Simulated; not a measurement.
# Charge state +2 of Al_H in AlH3 (Fd-3m)

Aim: the structure, spin and electronic states of Al_H in AlH3 (Fd-3m) with charge +2. The model is a cell of 128 host atoms with 1 H taken out and 1 Al put in.

Method: plane-wave PAW DFT, LDA; relaxation and single points of a defect supercell at fixed charge in a uniform background.

## 1. Set-up

The cell holds 128 atoms: 33 Al and 95 H. Its edges and angles: a = 12.656 Å, b = 12.656 Å, c = 12.656 Å, α = 60.0°, β = 60.0°, γ = 60.0°. It derives from AlH3 (space group Fd-3m). Nearest the centre at fractional (0.349, 0.349, 0.651): Al22 at 0.00 Å, Al19 at 1.71 Å, Al20 at 1.71 Å, H13 at 2.33 Å, H15 at 2.33 Å, H32 at 2.33 Å, H30 at 2.33 Å, H25 at 2.50 Å. The cell carries charge +2.

Screening for the image-charge correction: ε∞ = 3.71, ε0 = 7.72, computed on the host (DFPT, LDA).

The cell's shortest repeat is 12.7 Å.

## 2. Geometry, LDA

Random displacements of about 0.03 Å break the site symmetry at the start, so that the relaxation can reach a distorted minimum if there is one. Forces are taken at the zone centre alone. The cell holds 2 electrons fewer than the neutral one, with a uniform background that keeps it neutral on the whole.

The input, qp2.relax/input.yaml:

```yaml
crystal:
  lattice:
    - [0.0, 4.47456488, 4.47456488]
    - [4.47456488, 0.0, 4.47456488]
    - [4.47456488, 4.47456488, 0.0]
  atoms:
    - { symbol: Al, position: [0.125, 0.625, 0.625] }
    - { symbol: Al, position: [0.625, 0.125, 0.625] }
    - { symbol: Al, position: [0.625, 0.625, 0.125] }
    - { symbol: Al, position: [0.625, 0.625, 0.625] }
    - { symbol: H, position: [0.30253662, 0.30253662, 0.69746338] }
    - { symbol: H, position: [0.69746338, 0.69746338, 0.30253662] }
    - { symbol: H, position: [0.30253662, 0.69746338, 0.30253662] }
    - { symbol: H, position: [0.69746338, 0.30253662, 0.69746338] }
    - { symbol: H, position: [0.69746338, 0.30253662, 0.30253662] }
    - { symbol: H, position: [0.30253662, 0.69746338, 0.69746338] }
    - { symbol: H, position: [0.94746338, 0.94746338, 0.55253662] }
    - { symbol: H, position: [0.55253662, 0.55253662, 0.94746338] }
    - { symbol: H, position: [0.94746338, 0.55253662, 0.94746338] }
    - { symbol: H, position: [0.55253662, 0.94746338, 0.55253662] }
    - { symbol: H, position: [0.55253662, 0.94746338, 0.94746338] }
    - { symbol: H, position: [0.94746338, 0.55253662, 0.55253662] }
  supercell: [2, 2, 2]
  defects: [{ substitution: { at: 21, symbol: Al } }]
total_charge: 2
basis:
  ecutwfc: 420
  xc_grid: 2
hamiltonian:
  xc: lda
kpoints:
  mp_grid: { grid: [1, 1, 1] }
scf:
  occupations: { method: fixed }
  max_iter: 60
output:
  forces: true
  charged_corrections: { epsilon: 3.71, static_epsilon: 7.72 }
relax:
  f_tol: 0.02
  max_steps: 80
  random_displacement: { amplitude: 0.03, seed: 451 }
checkpoint:
  write: "../qp2.relax.run"
  compress: false
  write_wavefunctions: true
  write_every: 100000
```

Command:

```bash
$ dft run input.yaml --threads 4 --pin off --max-ram 6594MiB --backend cpu --events-out ev --progress --plain --runs-dir out
```

Numbers of over 12 decimals in the logs are rounded to 6 here.

Output:

```text
[... repeated set-up lines and file paths are left out, and long positions are rounded to six places ...]
Engine: dft, aarch64-unknown-linux-gnu
Pseudopotentials: kind: paw
Pseudopotential: Al, paw, valence charge 3, recommended cutoff 420 eV (normal), Al.paw
Pseudopotential: H, paw, valence charge 1, recommended cutoff 420 eV (normal), H.paw
Functional definition: SPW92
  exchange = slater_x
  correlation = pw_c
Crystal: 128 atoms, lattice volume = 1433.417 Å³
Basis set: ecut = 420 eV, 27941 PW (Γ), exchange–correlation on 180×180×180 points (8 copies of the dense FFT grid, shifted against one another)
Bands: 224, of which v1, the nominal top of the filled ones, is band 96 counted from 1 (95 counted from 0)
Symmetry: 1 space group operations
k-points: 1
Non-local potential: Al, projectors of the file, l = 0: 2, l = 1: 2, l = 2: 1
Non-local potential: H, projectors of the file, l = 0: 2, l = 1: 1
PAW form: soft (Blöchl's): semilocal exchange-correlation on the pseudo side does not see the compensation charge
PAW frozen core: Al, regenerated for the run's functional, and the local potential with it (the file was generated under x = pbe(κ = 0.804, μ = 0.219515), c = pbe(β = 0.066725))
PAW one-centre angular grid: Al, 110 points (default); XC on 64 Gauss nodes
PAW one-centre angular grid: H, 110 points (default); XC on 64 Gauss nodes
Initial density: superposition of atomic densities (neutral atoms scaled as one to the charged cell's electrons: chi_scale 0, normalization atom), corrected by the library's trained network
Initial wavefunctions: pseudopotential atomic-orbital guess
Functional: x = slater, c = lda
SCF iter   1: F=—  HF=-18396.832821 eV  |F-HF|=—  |Δ(HF+E_count)|=         —  Δρ=1.10e-2  dr2=3.38e0  ethr=1.77e-3  ⟨swp⟩=5.0  Hψ=736  notcnv=0  defer=124
preconditioner: auto → Resta (q_TF=auto, 1.952 Å⁻¹)  ε∞=2.6  [insulator: Δε(μ)=0.988 eV  Ē_g=10.828 eV  n_scr=168 (ndim 8)  ℏωp=13.6 eV  f_vac=0.141  ε∞_Penn≈2.6  vacuum switching on, ρ_ref=8.5e-3 e/Å³]
SCF iter   2: F=—  HF=-18395.902317 eV  |F-HF|=—  |Δ(HF+E_count)|=   9.31e-1  Δρ=5.42e-3  dr2=3.79e-1  ethr=1.76e-3  ⟨swp⟩=3.0  Hψ=237  notcnv=0  defer=126
SCF iter   3: F=—  HF=-18395.804395 eV  |F-HF|=—  |Δ(HF+E_count)|=   9.79e-2  Δρ=1.37e-3  dr2=4.22e-2  ethr=1.97e-4  ⟨swp⟩=2.0  Hψ=198  notcnv=0  defer=126
SCF iter   4: F=—  HF=-18395.796175 eV  |F-HF|=—  |Δ(HF+E_count)|=   8.22e-3  Δρ=3.56e-4  dr2=2.45e-3  ethr=2.20e-5  ⟨swp⟩=3.0  Hψ=164  notcnv=0  defer=126
SCF iter   5: F=—  HF=-18395.796866 eV  |F-HF|=—  |Δ(HF+E_count)|=   6.91e-4  Δρ=1.15e-4  dr2=6.25e-4  ethr=1.27e-6  ⟨swp⟩=3.0  Hψ=322  notcnv=0  defer=126
SCF iter   6: F=—  HF=-18395.796799 eV  |F-HF|=—  |Δ(HF+E_count)|=   6.74e-5  Δρ=3.87e-5  dr2=5.71e-5  ethr=3.26e-7  ⟨swp⟩=2.0  Hψ=165  notcnv=0  defer=126
SCF iter   7: F=-18395.796804 eV  HF=-18395.796803 eV  |F-HF|=1.01e-6  |Δ(HF+E_count)|=   3.67e-6  Δρ=1.18e-5  dr2=3.70e-6  ethr=5.21e-9  ⟨swp⟩=4.0  Hψ=516  notcnv=0
SCF 1 converged in 7 iterations: F = -18395.796804 eV  dr2 = 3.70e-6
  greatest PAW one-centre occupation: 0.738 electrons in one spin orbital (limit 2), on the Al atom at site 21 (counted from 0), in its partial waves of l = 0
relax step   1: F+E_penalty+E_count = -18395.79680362 eV  Δ(F+E_penalty+E_count) = +0.000e0 eV  max|allowed force component| = 1.427e1 eV/Å  Δτ_max = 0.0000 Å  (7 SCF iters, dr2 threshold 1.00e-5 eV, accepted)
[... the SCF cycles and remarks between the steps are left out from here to the last step ...]
relax step   2: F+E_penalty+E_count = -18402.82695946 eV  Δ(F+E_penalty+E_count) = -7.030e0 eV  max|allowed force component| = 7.244e0 eV/Å  Δτ_max = 0.1949 Å  (5 SCF iters, dr2 threshold 1.00e-4 eV, accepted)
relax step   3: F+E_penalty+E_count = -18405.63645158 eV  Δ(F+E_penalty+E_count) = -2.809e0 eV  max|allowed force component| = 4.027e0 eV/Å  Δτ_max = 0.1948 Å  (5 SCF iters, dr2 threshold 1.00e-4 eV, accepted)
relax step   4: F+E_penalty+E_count = -18406.79432851 eV  Δ(F+E_penalty+E_count) = -1.158e0 eV  max|allowed force component| = 2.721e0 eV/Å  Δτ_max = 0.1948 Å  (5 SCF iters, dr2 threshold 1.00e-4 eV, accepted)
relax step   5: F+E_penalty+E_count = -18407.45279455 eV  Δ(F+E_penalty+E_count) = -6.585e-1 eV  max|allowed force component| = 1.888e0 eV/Å  Δτ_max = 0.1949 Å  (5 SCF iters, dr2 threshold 1.00e-4 eV, accepted)
relax step   6: F+E_penalty+E_count = -18407.87147058 eV  Δ(F+E_penalty+E_count) = -4.187e-1 eV  max|allowed force component| = 1.337e0 eV/Å  Δτ_max = 0.1989 Å  (5 SCF iters, dr2 threshold 1.00e-4 eV, accepted)
relax step   7: F+E_penalty+E_count = -18408.14004001 eV  Δ(F+E_penalty+E_count) = -2.686e-1 eV  max|allowed force component| = 1.102e0 eV/Å  Δτ_max = 0.2000 Å  (5 SCF iters, dr2 threshold 1.00e-4 eV, accepted)
relax step   8: F+E_penalty+E_count = -18408.35346685 eV  Δ(F+E_penalty+E_count) = -2.134e-1 eV  max|allowed force component| = 7.287e-1 eV/Å  Δτ_max = 0.1949 Å  (4 SCF iters, dr2 threshold 1.00e-4 eV, accepted)
relax step   9: F+E_penalty+E_count = -18408.49761317 eV  Δ(F+E_penalty+E_count) = -1.441e-1 eV  max|allowed force component| = 5.783e-1 eV/Å  Δτ_max = 0.2000 Å  (5 SCF iters, dr2 threshold 1.00e-4 eV, accepted)
relax step  10: F+E_penalty+E_count = -18408.63101929 eV  Δ(F+E_penalty+E_count) = -1.334e-1 eV  max|allowed force component| = 3.391e-1 eV/Å  Δτ_max = 0.1947 Å  (4 SCF iters, dr2 threshold 1.00e-4 eV, accepted)
relax step  11: F+E_penalty+E_count = -18408.75533061 eV  Δ(F+E_penalty+E_count) = -1.243e-1 eV  max|allowed force component| = 3.027e-1 eV/Å  Δτ_max = 0.1952 Å  (4 SCF iters, dr2 threshold 3.95e-5 eV, accepted)
relax step  12: F+E_penalty+E_count = -18408.87621604 eV  Δ(F+E_penalty+E_count) = -1.209e-1 eV  max|allowed force component| = 2.545e-1 eV/Å  Δτ_max = 0.1953 Å  (4 SCF iters, dr2 threshold 3.15e-5 eV, accepted)
relax step  13: F+E_penalty+E_count = -18408.96172384 eV  Δ(F+E_penalty+E_count) = -8.551e-2 eV  max|allowed force component| = 1.275e-1 eV/Å  Δτ_max = 0.2000 Å  (4 SCF iters, dr2 threshold 4.58e-5 eV, accepted)
relax step  14: F+E_penalty+E_count = -18408.95054634 eV  Δ(F+E_penalty+E_count) = +1.118e-2 eV  max|allowed force component| = 3.737e-1 eV/Å  Δτ_max = 0.2000 Å  (5 SCF iters, dr2 threshold 4.08e-6 eV, rejected (line search))
relax step  15: F+E_penalty+E_count = -18408.98079968 eV  Δ(F+E_penalty+E_count) = -1.908e-2 eV  max|allowed force component| = 4.613e-2 eV/Å  Δτ_max = 0.1000 Å  (6 SCF iters, accepted)
relax step  16: F+E_penalty+E_count = -18408.98979105 eV  Δ(F+E_penalty+E_count) = -8.991e-3 eV  max|allowed force component| = 5.151e-2 eV/Å  Δτ_max = 0.1000 Å  (6 SCF iters, accepted)
relax step  17: F+E_penalty+E_count = -18409.01043314 eV  Δ(F+E_penalty+E_count) = -2.064e-2 eV  max|allowed force component| = 9.425e-2 eV/Å  Δτ_max = 0.1464 Å  (6 SCF iters, accepted)
relax step  18: F+E_penalty+E_count = -18409.04915073 eV  Δ(F+E_penalty+E_count) = -3.872e-2 eV  max|allowed force component| = 1.503e-1 eV/Å  Δτ_max = 0.1989 Å  (5 SCF iters, dr2 threshold 8.88e-6 eV, accepted)
relax step  19: F+E_penalty+E_count = -18409.09480631 eV  Δ(F+E_penalty+E_count) = -4.566e-2 eV  max|allowed force component| = 1.552e-1 eV/Å  Δτ_max = 0.1924 Å  (5 SCF iters, dr2 threshold 2.26e-5 eV, accepted)
relax step  20: F+E_penalty+E_count = -18409.06905164 eV  Δ(F+E_penalty+E_count) = +2.575e-2 eV  max|allowed force component| = 4.203e-1 eV/Å  Δτ_max = 0.2000 Å  (5 SCF iters, dr2 threshold 2.41e-5 eV, rejected (line search))
relax step  21: F+E_penalty+E_count = -18409.12007083 eV  Δ(F+E_penalty+E_count) = -2.526e-2 eV  max|allowed force component| = 5.919e-2 eV/Å  Δτ_max = 0.1000 Å  (7 SCF iters, accepted)
relax step  22: F+E_penalty+E_count = -18409.12215994 eV  Δ(F+E_penalty+E_count) = -2.089e-3 eV  max|allowed force component| = 1.132e-1 eV/Å  Δτ_max = 0.1000 Å  (6 SCF iters, dr2 threshold 5.09e-7 eV, accepted)
relax step  23: F+E_penalty+E_count = -18409.12763259 eV  Δ(F+E_penalty+E_count) = -5.473e-3 eV  max|allowed force component| = 3.090e-2 eV/Å  Δτ_max = 0.0338 Å  (5 SCF iters, dr2 threshold 1.86e-6 eV, accepted)
relax step  24: F+E_penalty+E_count = -18409.12329664 eV  Δ(F+E_penalty+E_count) = +4.336e-3 eV  max|allowed force component| = 1.023e-1 eV/Å  Δτ_max = 0.1049 Å  (6 SCF iters, rejected (line search))
relax step  25: F+E_penalty+E_count = -18409.12774858 eV  Δ(F+E_penalty+E_count) = -1.160e-4 eV  max|allowed force component| = 4.456e-2 eV/Å  Δτ_max = 0.0210 Å  (6 SCF iters, accepted)
SCF iter   1: F=—  HF=-18409.128781 eV  |F-HF|=—  |Δ(HF+E_count)|=         —  Δρ=3.79e-4  dr2=1.70e-3  ethr=1.02e-5  ⟨swp⟩=5.0  Hψ=382  notcnv=0  defer=126
SCF iter   2: F=—  HF=-18409.128370 eV  |F-HF|=—  |Δ(HF+E_count)|=   4.11e-4  Δρ=1.89e-4  dr2=3.78e-4  ethr=8.85e-7  ⟨swp⟩=1.0  Hψ=232  notcnv=0  defer=121
SCF iter   3: F=—  HF=-18409.128273 eV  |F-HF|=—  |Δ(HF+E_count)|=   9.67e-5  Δρ=1.35e-5  dr2=3.40e-6  ethr=1.97e-7  ⟨swp⟩=2.0  Hψ=197  notcnv=0  defer=121
SCF iter   4: F=—  HF=-18409.128621 eV  |F-HF|=—  |Δ(HF+E_count)|=   3.48e-4  Δρ=3.16e-6  dr2=2.40e-7  ethr=1.77e-9  ⟨swp⟩=2.0  Hψ=199  notcnv=0  defer=121
SCF iter   5: F=-18409.128622 eV  HF=-18409.128621 eV  |F-HF|=7.91e-9  |Δ(HF+E_count)|=   4.43e-8  Δρ=8.29e-7  dr2=2.49e-8  ethr=5.21e-11  ⟨swp⟩=4.0  Hψ=500  notcnv=0
SCF 26 converged in 5 iterations: F = -18409.128622 eV  dr2 = 2.49e-8
relax step  26: F+E_penalty+E_count = -18409.12862150 eV  Δ(F+E_penalty+E_count) = -8.729e-4 eV  max|allowed force component| = 1.817e-2 eV/Å  Δτ_max = 0.0168 Å  (5 SCF iters, accepted)
NSCF: frozen V_eff on 1 k-points
the band table was solved once a step of the walk had ended and its energy, with any forces and stress, was formed, with the checks that follow a solve (1523 applications of the Hamiltonian). They found nothing against the state; [...]
SCF converged after 5 iterations
Free energy (F): -18409.128622 eV
Harris-Foulkes:  -18409.128621 eV  (|F-HF|=7.91e-9)
Internal energy: -18409.128622 eV  (E = F + TS)
E sigma→0 (E₀):  -18409.128622 eV
Fermi energy:    0.032212 eV
--- Per-component energies (eV) ---
  E_band       = -759.858176
  E_kinetic    = 2076.885748
  E_local      = -3097.875581  (includes V_loc(G=0)·N_el)
  E_nonlocal   = 478.013952
  E_hartree    = 1008.261006
  E_xc         = -2121.940539
  E_vxc        = -2043.640036  (∫ρ·V_xc dr)
  E_paw        = -14673.116387  (= ΣΔE_a)
  E_vpaw       = -189.647306  (= ΣTr[D̂ρ^β])
  E_aug_tail   = -0.117365  (compensation charges beyond the density's cutoff)
  E_ewald      = -2081.078102
  E_core_change = 1.838646  (= ΣΔE_core)
  E_smearing   = -0.000000  (= −TS)
  E_closure    = 0.000000  (closes the sum)
  E_deformation_potential = 15.574308  (in the stress; not in F)
  Σ components = -18409.128622   (vs F -18409.128622, Δ=0.00e0)
--- Forces (eV/Å), atoms counted from 1 ---
  atom   1  Al    -0.00006165     0.00189601     0.00121834
  atom   2  Al    -0.00219538     0.00117928     0.00050698
  [... 10 atoms left out ...]
  atom  13  H     -0.00259622     0.00180345     0.00036715
  [... 1 atom left out ...]
  atom  15  H      0.00031910    -0.00524563    -0.00864672
  [... 3 atoms left out ...]
  atom  19  Al    -0.00216764     0.00696963     0.01816749
  atom  20  Al    -0.00020234    -0.00386468    -0.00286701
  [... 1 atom left out ...]
  atom  22  Al     0.00012646     0.00159037    -0.00482197
  atom  23  H      0.00484265    -0.00020635    -0.00725226
  atom  24  H      0.00241312     0.00068843     0.00137081
  [... 1 atom left out ...]
  atom  26  H      0.00124914     0.00326470     0.00024237
  [... 3 atoms left out ...]
  atom  30  H      0.00061332    -0.00174558    -0.00038088
  [... 1 atom left out ...]
  atom  32  H     -0.00252409    -0.00200560    -0.00111999
  [... 96 atoms left out ...]
  max |Σ_I F_I| component: 4.27e-5 eV/Å
--- Charged-cell corrections in eV (Makov–Payne, q = +2.000 e, ε = 7.720) ---
  F (periodic)     = -18409.128622  (uncorrected; the corrections below are reported, never added to it)
  E_corr1          = +0.955608  (monopole, q²α_M/2εL)
  F Makov-Payne    = -18408.173013  (F + E_corr1; no measured alignment; for a localised charge, not one spread in a band: unchecked)
  no potential alignment in this run, which stands beside a crystal: run the host's input off dft write-host-input, and read the two finished runs by dft place-levels (neither reads a slab, a wire or a sheet, whose cell leaves a vacuum)
--- Band table (eV) ---
  k-point 0: bands = ["-9.3975", "-8.7893", "-8.5518", "-8.5311", [... 216 left out ...] "10.3653", "10.3695", "10.4123", "10.5120"]
--- Relaxed structure (26 steps of the walk, 23 accepted, 0 SCFs on fresh bases) ---
  F+E_penalty+E_count = -18409.12862150 eV   max|allowed force component| = 1.817e-2 eV/Å
  atoms:
    - { symbol: Al, position: [0.061229, 0.312334, 0.320722] }
    - { symbol: Al, position: [0.312156, 0.061412, 0.309536] }
    [... 10 atoms left out ...]
    - { symbol: H, position: [0.475391, 0.288236, 0.474353] }
    [... 1 atom left out ...]
    - { symbol: H, position: [0.285568, 0.464455, 0.493466] }
    [... 3 atoms left out ...]
    - { symbol: Al, position: [0.297075, 0.307261, 0.560217] }
    - { symbol: Al, position: [0.307553, 0.308686, 0.832303] }
    [... 1 atom left out ...]
    - { symbol: Al, position: [0.497071, 0.435693, 0.464506] }
    - { symbol: H, position: [0.137122, 0.338328, 0.633536] }
    - { symbol: H, position: [0.335987, 0.147826, 0.874714] }
    [... 1 atom left out ...]
    - { symbol: H, position: [0.196314, 0.350045, 0.769354] }
    [... 3 atoms left out ...]
    - { symbol: H, position: [0.273986, 0.471876, 0.778640] }
    [... 1 atom left out ...]
    - { symbol: H, position: [0.467020, 0.280447, 0.764606] }
    [... 96 atoms left out ...]
```

Elapsed: 2.1 min, on 4 threads of Arm Neoverse V2, shared host; peak memory 1.2 GiB.

Step by step (22 of 26):

```tsv
step	energy less that of the first step (eV)	largest force component (eV/Å)
1	0.0000	14.2690
2	-7.0302	7.2435
3	-9.8396	4.0271
5	-11.6560	1.8885
6	-12.0747	1.3374
7	-12.3432	1.1020
8	-12.5567	0.7287
9	-12.7008	0.5783
11	-12.9585	0.3027
12	-13.0794	0.2545
13	-13.1649	0.1275
14	-13.1537	0.3737
15	-13.1840	0.0461
16	-13.1930	0.0515
18	-13.2523	0.1503
19	-13.2980	0.1552
20	-13.2722	0.4203
21	-13.3233	0.0592
22	-13.3254	0.1132
24	-13.3265	0.1023
25	-13.3309	0.0446
26	-13.3318	0.0182
```

Relaxation steps 14, 20, 24 were tried and not accepted.

The atoms that moved most (Å, from the sites as typed, ahead of the random displacement, the mean shift of all atoms taken out):

```tsv
atom	dx	dy	dz	length
Al22	-0.891	-0.345	2.106	2.313
H26	-0.697	-0.308	0.416	0.868
H25	0.466	0.254	0.347	0.634
H23	-0.250	-0.286	-0.219	0.439
H12	-0.340	0.248	-0.024	0.422
H11	0.267	0.301	-0.085	0.411
H28	0.254	-0.159	-0.159	0.339
H15	0.096	0.259	0.001	0.276
```

The largest force component ends at 0.0182 eV/Å, within the tolerance of 0.02 eV/Å. The energy fell by 13.33 eV, counted from the randomly displaced start.

Neighbours of Al22 at the end:

```tsv
atom	distance (Å)
H11	1.924
H13	1.954
H74	1.968
H15	2.369
H40	2.588
Al65	2.797
Al34	3.075
H76	3.091
Al19	3.098
```

(Part 1 of 2 ends here.)

[Logs are printed without paths, hosts, clocks, repeated set-up lines and the standing remarks that a program may print on its own settings, such as how far it seeks lower states.]

[Hosts, paths, dates, database ids (printed as entryN), source tags and the programs' standing remarks are cut or masked in the printed files.]

[A defect's name tells the site on which it was built; relaxed atoms can leave that site.]

[For some hosts the program warned that the k-mesh of the response run may be too coarse for force constants and the static dielectric constant; such warnings are not shown here.]
